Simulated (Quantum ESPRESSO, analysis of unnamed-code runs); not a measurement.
**Vibrations at H_i in MgB2C2 (Pnnm) from displaced atoms (Quantum ESPRESSO)**

The cell holds 81 atoms: 16 Mg, 32 B, 32 C and 1 H. Cell: a = 8.525 Å, b = 8.525 Å, c = 11.064 Å, α = 90.0°, β = 90.0°, γ = 65.6°. It derives from MgB2C2. Nearest the centre at fractional (0.270, 0.685, 0.376): H81 at 0.83 Å, C34 at 1.96 Å, C36 at 2.10 Å, B51 at 2.11 Å, B31 at 2.13 Å, B25 at 2.13 Å, C57 at 2.27 Å, C37 at 2.28 Å. The cell carries charge +1.

```yaml
method: Quantum ESPRESSO plane-wave DFT, PBEsol, GBRV 1.5 PBEsol potentials; relaxation of all atoms of a defect supercell at fixed charge in a uniform background (and 2 further levels or steps)
program: Quantum ESPRESSO 7.5 and analysis of the unnamed code runs 0.2.0
settings_of_one_run: cutoff 612.256 eV, 200 bands, valence C: 4.0, H: 1.0, Mg: 10.0, B: 3.0 e, potential kinds C: us, H: us, Mg: us, B: us
cost: 25 runs, 29 min in all on 4 MPI ranks of Arm Neoverse V2, shared host (the runs of this entry)
notes: The cell carries charge +1 in a uniform background. Limits: harmonic modes at zero temperature, one cell at the zone centre, and PBEsol’s own bond lengths, which move frequencies by a few per cent; hydrogen in a bridge or a short hydrogen bond is strongly anharmonic, and modes on the outer displaced atoms depend on the cut.
atoms_displaced: 4
highest_modes: 2574, 1009, 1004, 939 cm⁻¹
highest_mode_lies_on: H81, share 0.93
```

The highest mode lies at 2574 cm⁻¹, with a share of 0.93 on H81. In the relaxed cell the nearest neighbours of H81 are C34 at 1.15 Å, B49 at 1.98 Å and B29 at 1.98 Å.

[Logs are printed without paths, hosts, clocks, repeated set-up lines and the standing remarks that a program may print on its own settings, such as how far it seeks lower states.]

[Hosts, paths, dates, database ids (printed as entryN), source tags and the programs' standing remarks are cut or masked in the printed files.]
